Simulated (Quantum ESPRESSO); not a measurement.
# Simulated XPS, UPS and emission spectra of Ga, part 18 of 19

Aim: the valence spectrum of Ga from He I to hard X-rays, and which orbitals make each feature.

Quantum ESPRESSO 7.5; DFT, PBE, plane waves, ultrasoft GBRV pseudopotentials, scalar-relativistic (the session's first sound run).

So far, pressure (GPa): step 2 (the base run: self-consistent run) 1.30; step 6 (with spin–orbit coupling: self-consistent run) 1.99; step 8 (with PBEsol: self-consistent run) -2.22; step 12 (another volume: self-consistent run) 3.87; step 19 (other settings: self-consistent run: mixing_beta = 0.2, mixing_mode = "TF" and …) 1.12.

### 20. Other settings: levels for the DOS: mixing_beta = 0.2, mixing_mode = "TF" and degauss = 0.01029

Level of this step: DFT, PBE, plane waves, ultrasoft GBRV pseudopotentials, scalar-relativistic; changed: mixing_beta = 0.2, mixing_mode = "TF", degauss = 0.01029 (Quantum ESPRESSO).

The levels for the density of states are solved on the fixed potential, without another SCF cycle.

Input file nscf.in:

```
&control
  calculation = 'nscf'
  prefix = 'pes'
  outdir = './tmp'
  pseudo_dir = './pp'
  verbosity = 'high'
/
&system
  ibrav = 0
  nat = 4
  ntyp = 1
  ecutwfc = 40.0
  ecutrho = 200.0
  occupations = 'smearing'
  nbnd = 50
  smearing = 'fd'
  degauss = 0.01029
/
&electrons
  conv_thr = 2.4e-08
  mixing_beta = 0.2
  electron_maxstep = 120
  mixing_mode = 'TF'
  diago_full_acc = .true.
  mixing_ndim = 4
/
ATOMIC_SPECIES
Ga 69.7230 ga_pbe_v1.4.uspp.F.UPF
CELL_PARAMETERS angstrom
 2.261500000 -3.830500000 0.000000000
 2.261500000 3.830500000 0.000000000
 0.000000000 0.000000000 4.524000000
ATOMIC_POSITIONS crystal
Ga 0.345100000 0.654900000 0.419000000
Ga 0.154900000 0.845100000 0.919000000
Ga 0.654900000 0.345100000 0.581000000
Ga 0.845100000 0.154900000 0.081000000
K_POINTS automatic
14 14 12 0 0 0
```

Started as:

```console
> OMP_NUM_THREADS=1 mpirun -n 4 pw.x -nk 4 -in nscf.in > nscf.out
```

The program printed:

```text
[banner, memory and clock lines left out]
Program PWSCF v.7.5 starts

          URL

     Atomic positions and unit cell read from directory:
     ./tmp/pes.save/

     Message from routine setup:
     using ibrav=0 with symmetry is DISCOURAGED, use correct ibrav instead

     G-vector sticks info

     bravais-lattice index     =            0
     lattice parameter (alat)  =       8.4060  a.u.
     unit-cell volume          =     528.9337 (a.u.)^3
     number of atoms/cell      =            4
     number of atomic types    =            1
     number of electrons       =        76.00
     number of Kohn-Sham states=           50
     kinetic-energy cutoff     =      40.0000  Ry
     charge density cutoff     =     200.0000  Ry
     Exchange-correlation=  SLA  PW   PBX  PBC
                           (   1   4   3   4   0   0   0)

     celldm(1)=   8.406013  celldm(2)=   0.000000  celldm(3)=   0.000000
     celldm(4)=   0.000000  celldm(5)=   0.000000  celldm(6)=   0.000000

     crystal axes: (cart. coord. in units of alat)
               a(1) = (   0.508400  -0.861121   0.000000 )
               a(2) = (   0.508400   0.861121   0.000000 )
               a(3) = (   0.000000   0.000000   1.017024 )

     reciprocal axes: (cart. coord. in units 2 pi/alat)
               b(1) = (  0.983478 -0.580638  0.000000 )
               b(2) = (  0.983478  0.580638 -0.000000 )
               b(3) = ( -0.000000  0.000000  0.983261 )

     PseudoPot. # 1 for Ga read from file:
     ./pp/ga_pbe_v1.4.uspp.F.UPF
     Pseudo is Ultrasoft + core correction, Zval = 19.0
     Generated by new atomic code, or converted to UPF format
     Using radial grid of  871 points,  6 beta functions with:
                l(1) =   0
                l(2) =   0
                l(3) =   1
                l(4) =   1
                l(5) =   2
                l(6) =   2
     Q(r) pseudized with  8 coefficients,  rinner =    1.250   1.250   1.250
                                                       1.250   1.250

     atomic species   valence    mass     pseudopotential
     Ga               19.00    69.72300     Ga( 1.00)

      8 Sym. Ops., with inversion, found ( 4 have fractional translation)

                                    s                        frac. trans.

      isym =  1     identity

 cryst.   s( 1) = (     1          0          0      )
                  (     0          1          0      )
                  (     0          0          1      )

 cart.    s( 1) = (  1.0000000 -0.0000000  0.0000000 )
                  ( -0.0000000  1.0000000  0.0000000 )
                  (  0.0000000  0.0000000  1.0000000 )

      isym =  2     180 deg rotation - cart. axis [0,0,1]

 cryst.   s( 2) = (    -1          0          0      )    f =( -0.5000000 )
                  (     0         -1          0      )       (  0.5000000 )
                  (     0          0          1      )       ( -0.5000000 )

 cart.    s( 2) = ( -1.0000000  0.0000000  0.0000000 )    f =(  0.0000000 )
                  (  0.0000000 -1.0000000  0.0000000 )       (  0.8611211 )
                  (  0.0000000  0.0000000  1.0000000 )       ( -0.5085122 )

      isym =  3     180 deg rotation - cart. axis [0,1,0]

 cryst.   s( 3) = (     0         -1          0      )    f =( -0.5000000 )
                  (    -1          0          0      )       (  0.5000000 )
                  (     0          0         -1      )       (  0.5000000 )

 cart.    s( 3) = ( -1.0000000 -0.0000000  0.0000000 )    f =(  0.0000000 )
                  (  0.0000000  1.0000000  0.0000000 )       (  0.8611211 )
                  (  0.0000000  0.0000000 -1.0000000 )       (  0.5085122 )

      isym =  4     180 deg rotation - cart. axis [1,0,0]

 cryst.   s( 4) = (     0          1          0      )
                  (     1          0          0      )
                  (     0          0         -1      )

 cart.    s( 4) = (  1.0000000  0.0000000  0.0000000 )
                  ( -0.0000000 -1.0000000  0.0000000 )
                  (  0.0000000  0.0000000 -1.0000000 )

      isym =  5     inversion

 cryst.   s( 5) = (    -1          0          0      )
                  (     0         -1          0      )
                  (     0          0         -1      )

 cart.    s( 5) = ( -1.0000000  0.0000000  0.0000000 )
                  (  0.0000000 -1.0000000  0.0000000 )
                  (  0.0000000  0.0000000 -1.0000000 )

      isym =  6     inv. 180 deg rotation - cart. axis [0,0,1]

 cryst.   s( 6) = (     1          0          0      )    f =( -0.5000000 )
                  (     0          1          0      )       (  0.5000000 )
                  (     0          0         -1      )       (  0.5000000 )

 cart.    s( 6) = (  1.0000000 -0.0000000  0.0000000 )    f =(  0.0000000 )
                  ( -0.0000000  1.0000000  0.0000000 )       (  0.8611211 )
                  (  0.0000000  0.0000000 -1.0000000 )       (  0.5085122 )

      isym =  7     inv. 180 deg rotation - cart. axis [0,1,0]

 cryst.   s( 7) = (     0          1          0      )    f =( -0.5000000 )
                  (     1          0          0      )       (  0.5000000 )
                  (     0          0          1      )       ( -0.5000000 )

 cart.    s( 7) = (  1.0000000  0.0000000  0.0000000 )    f =(  0.0000000 )
                  ( -0.0000000 -1.0000000  0.0000000 )       (  0.8611211 )
                  (  0.0000000  0.0000000  1.0000000 )       ( -0.5085122 )

      isym =  8     inv. 180 deg rotation - cart. axis [1,0,0]

 cryst.   s( 8) = (     0         -1          0      )
                  (    -1          0          0      )
                  (     0          0          1      )

 cart.    s( 8) = ( -1.0000000 -0.0000000  0.0000000 )
                  (  0.0000000  1.0000000  0.0000000 )
                  (  0.0000000  0.0000000  1.0000000 )

   Cartesian axes

     site n.     atom                  positions (alat units)
         1        Ga     tau(   1) = (   0.5083998   0.2667753   0.4261332  )
         2        Ga     tau(   2) = (   0.5083998   0.5943458   0.9346455  )
         3        Ga     tau(   3) = (   0.5083998  -0.2667753   0.5908912  )
         4        Ga     tau(   4) = (   0.5083998  -0.5943458   0.0823790  )

   Crystallographic axes

     site n.     atom                  positions (cryst. coord.)
         1        Ga     tau(   1) = (  0.3451000  0.6549000  0.4190000  )
         2        Ga     tau(   2) = (  0.1549000  0.8451000  0.9190000  )
         3        Ga     tau(   3) = (  0.6549000  0.3451000  0.5810000  )
         4        Ga     tau(   4) = (  0.8451000  0.1549000  0.0810000  )

     number of k points=   399  Fermi-Dirac smearing, width (Ry)=  0.0103
[...]
Computing kpt #:     4  of   100 on this pool

     Computing kpt #:     5  of   100 on this pool

     Computing kpt #:     6  of   100 on this pool

     Computing kpt #:     7  of   100 on this pool

     Computing kpt #:     8  of   100 on this pool

     Computing kpt #:     9  of   100 on this pool

     Computing kpt #:    10  of   100 on this pool

     Computing kpt #:    11  of   100 on this pool

     Computing kpt #:    12  of   100 on this pool

     Computing kpt #:    13  of   100 on this pool

     Computing kpt #:    14  of   100 on this pool

     Computing kpt #:    15  of   100 on this pool

     Computing kpt #:    16  of   100 on this pool

[...]
Computing kpt #:    93  of   100 on this pool

     Computing kpt #:    94  of   100 on this pool

     Computing kpt #:    95  of   100 on this pool

     Computing kpt #:    96  of   100 on this pool

     Computing kpt #:    97  of   100 on this pool

     Computing kpt #:    98  of   100 on this pool

     Computing kpt #:    99  of   100 on this pool

     Computing kpt #:   100  of   100 on this pool

     ethr =  3.16E-11,  avg # of iterations = 32.2

     End of band structure calculation

          k = 0.0000 0.0000 0.0000 (  2255 PWs)   bands (ev):

   -84.0817 -84.0790 -84.0765 -84.0764 -84.0747 -84.0742 -84.0719 -84.0699
   -84.0563 -84.0554 -84.0434 -84.0430  -4.6727  -4.6714  -4.6497  -4.6272
    -4.5907  -4.5654  -4.5136  -4.4562  -4.4393  -4.4177  -4.4164  -4.4051
    -4.4019  -4.3643  -4.3375  -4.2801  -4.2339  -4.2188  -4.1950  -4.1150
    -0.6260   6.1489   6.7167   8.6474   8.7341   9.6340  11.3221  11.3494
    11.4594  15.4675  15.7904  16.9758  17.1736  17.7770  18.4084  18.4685
    18.8275  18.8728

     occupation numbers
     1.0000   1.0000   1.0000   1.0000   1.0000   1.0000   1.0000   1.0000
     1.0000   1.0000   1.0000   1.0000   1.0000   1.0000   1.0000   1.0000
     1.0000   1.0000   1.0000   1.0000   1.0000   1.0000   1.0000   1.0000
     1.0000   1.0000   1.0000   1.0000   1.0000   1.0000   1.0000   1.0000
     1.0000   1.0000   1.0000   1.0000   1.0000   0.9965   0.0016   0.0014
     0.0006   0.0000   0.0000   0.0000   0.0000   0.0000   0.0000   0.0000
     0.0000   0.0000

          k = 0.0000 0.0000 0.0819 (  2255 PWs)   bands (ev):

   -84.0816 -84.0791 -84.0765 -84.0763 -84.0749 -84.0742 -84.0718 -84.0699
   -84.0562 -84.0553 -84.0434 -84.0431  -4.6783  -4.6680  -4.6431  -4.6295
    -4.5907  -4.5637  -4.5160  -4.4739  -4.4285  -4.4221  -4.4200  -4.4043
    -4.3904  -4.3595  -4.3438  -4.2743  -4.2337  -4.2186  -4.1957  -4.1172
[...]
18.9590  19.4505

     occupation numbers
[...]
0.0000   0.0000

          k = 0.0000 0.0000 0.1639 (  2261 PWs)   bands (ev):

[...]
20.0315  20.5194

     occupation numbers
[...]
0.0000   0.0000

          k = 0.0000 0.0000 0.2458 (  2281 PWs)   bands (ev):

[...]
21.3442  21.3643

     occupation numbers
[...]
0.0000   0.0000

          k = 0.0000 0.0000 0.3278 (  2285 PWs)   bands (ev):

[...]
21.9514  22.7963

     occupation numbers
[...]
0.0000   0.0000

          k = 0.0000 0.0000 0.4097 (  2284 PWs)   bands (ev):

[...]
23.3741  24.3429

     occupation numbers
[...]
0.0000   0.0000

          k = 0.0000 0.0000-0.4916 (  2298 PWs)   bands (ev):

[...]
24.5456  24.5456

     occupation numbers
[...]
0.0000   0.0000

          k = 0.0702 0.0415 0.0000 (  2251 PWs)   bands (ev):

[...]
18.7862  19.5107

     occupation numbers
[...]
k = 0.0702 0.0415 0.0819 (  2255 PWs)   bands (ev):

[...]
occupation numbers
[...]
k = 0.0702 0.0415 0.1639 (  2264 PWs)   bands (ev):

[...]
occupation numbers
[...]
k = 0.0702 0.0415 0.2458 (  2276 PWs)   bands (ev):

[...]
occupation numbers
[...]
k = 0.0702 0.0415 0.3278 (  2281 PWs)   bands (ev):

[...]
occupation numbers
[...]
k = 0.0702 0.0415 0.4097 (  2284 PWs)   bands (ev):

[...]
occupation numbers
[...]
k = 0.0702 0.0415-0.4916 (  2294 PWs)   bands (ev):

[...]
occupation numbers
[...]
k = 0.1405 0.0829 0.0000 (  2259 PWs)   bands (ev):

[...]
occupation numbers
[...]
k = 0.1405 0.0829 0.0819 (  2256 PWs)   bands (ev):

[...]
occupation numbers
[...]
k = 0.1405 0.0829 0.1639 (  2267 PWs)   bands (ev):

[...]
k = 0.1405 0.0829 0.2458 (  2275 PWs)   bands (ev):

[...]
k = 0.1405 0.0829 0.3278 (  2268 PWs)   bands (ev):

[...]
[... cut ...]
00   1.0000   1.0000   1.0000
[...]
k = 0.7025 0.0829 0.1639 (  2254 PWs)   bands (ev):

[...]
k = 0.7025 0.0829 0.2458 (  2253 PWs)   bands (ev):

[...]
k = 0.7025 0.0829 0.3278 (  2252 PWs)   bands (ev):

[...]
k = 0.7025 0.0829 0.4097 (  2245 PWs)   bands (ev):

[...]
k = 0.7025 0.0829-0.4916 (  2248 PWs)   bands (ev):

[...]
k =-0.2107-0.4562 0.0000 (  2260 PWs)   bands (ev):

[...]
k =-0.2107-0.4562 0.0819 (  2262 PWs)   bands (ev):

[...]
k =-0.2107-0.4562 0.1639 (  2253 PWs)   bands (ev):

[...]
k =-0.2107-0.4562 0.2458 (  2249 PWs)   bands (ev):

[...]
k =-0.2107-0.4562 0.3278 (  2251 PWs)   bands (ev):

[...]
k =-0.2107-0.4562 0.4097 (  2253 PWs)   bands (ev):

[...]
k =-0.2107-0.4562-0.4916 (  2248 PWs)   bands (ev):

[...]
occupation numbers
[...]
k =-0.1405-0.4147 0.0000 (  2271 PWs)   bands (ev):

[...]
occupation numbers
[...]
k =-0.1405-0.4147 0.0819 (  2263 PWs)   bands (ev):

[...]
occupation numbers
[...]
k =-0.1405-0.4147 0.1639 (  2255 PWs)   bands (ev):

[...]
occupation numbers
[...]
0.0000   0.0000

          k =-0.1405-0.4147 0.2458 (  2252 PWs)   bands (ev):

[...]
21.5820  22.0646

     occupation numbers
[...]
0.0000   0.0000

          k =-0.1405-0.4147 0.3278 (  2254 PWs)   bands (ev):

[...]
21.6209  22.3169

     occupation numbers
[...]
0.0000   0.0000

          k =-0.1405-0.4147 0.4097 (  2256 PWs)   bands (ev):

[...]
21.2454  22.0595

     occupation numbers
[...]
0.0000   0.0000

          k =-0.1405-0.4147-0.4916 (  2258 PWs)   bands (ev):

[...]
-4.3177  -4.3177  -4.2710  -4.2710  -4.2252  -4.2252  -4.1742  -4.1742
     2.4970   2.4970   5.7972   5.7972   7.8881   7.8881  11.6573  11.6573
    14.9335  14.9335  17.6236  17.6236  19.0733  19.0733  21.0312  21.0312
    21.7509  21.7509

     occupation numbers
     1.0000   1.0000   1.0000   1.0000   1.0000   1.0000   1.0000   1.0000
     1.0000   1.0000   1.0000   1.0000   1.0000   1.0000   1.0000   1.0000
     1.0000   1.0000   1.0000   1.0000   1.0000   1.0000   1.0000   1.0000
     1.0000   1.0000   1.0000   1.0000   1.0000   1.0000   1.0000   1.0000
     1.0000   1.0000   1.0000   1.0000   1.0000   1.0000   0.0002   0.0002
     0.0000   0.0000   0.0000   0.0000   0.0000   0.0000   0.0000
```

Wall time 2.4 min (4 MPI ranks of Arm Neoverse V2, shared host); 9.5 min of CPU time.

This step gave:

```
Fermi energy : 10.43 eV
```

(Continued in part 19 of 19.)

[Logs are printed without paths, hosts, clocks, repeated set-up lines and the standing remarks that a program may print on its own settings, such as how far it seeks lower states.]

[Hosts, paths, dates, database ids (printed as entryN), source tags and the programs' standing remarks are cut or masked in the printed files.]

[Maps of the electrostatic potential energy from the unnamed code leave out the sawtooth potential of an applied field or a dipole correction, so their vacuum need not be flat; work functions include it.]

[Peak lists hold at most the 14 tallest peaks of each spectrum; further lines can be left out.]
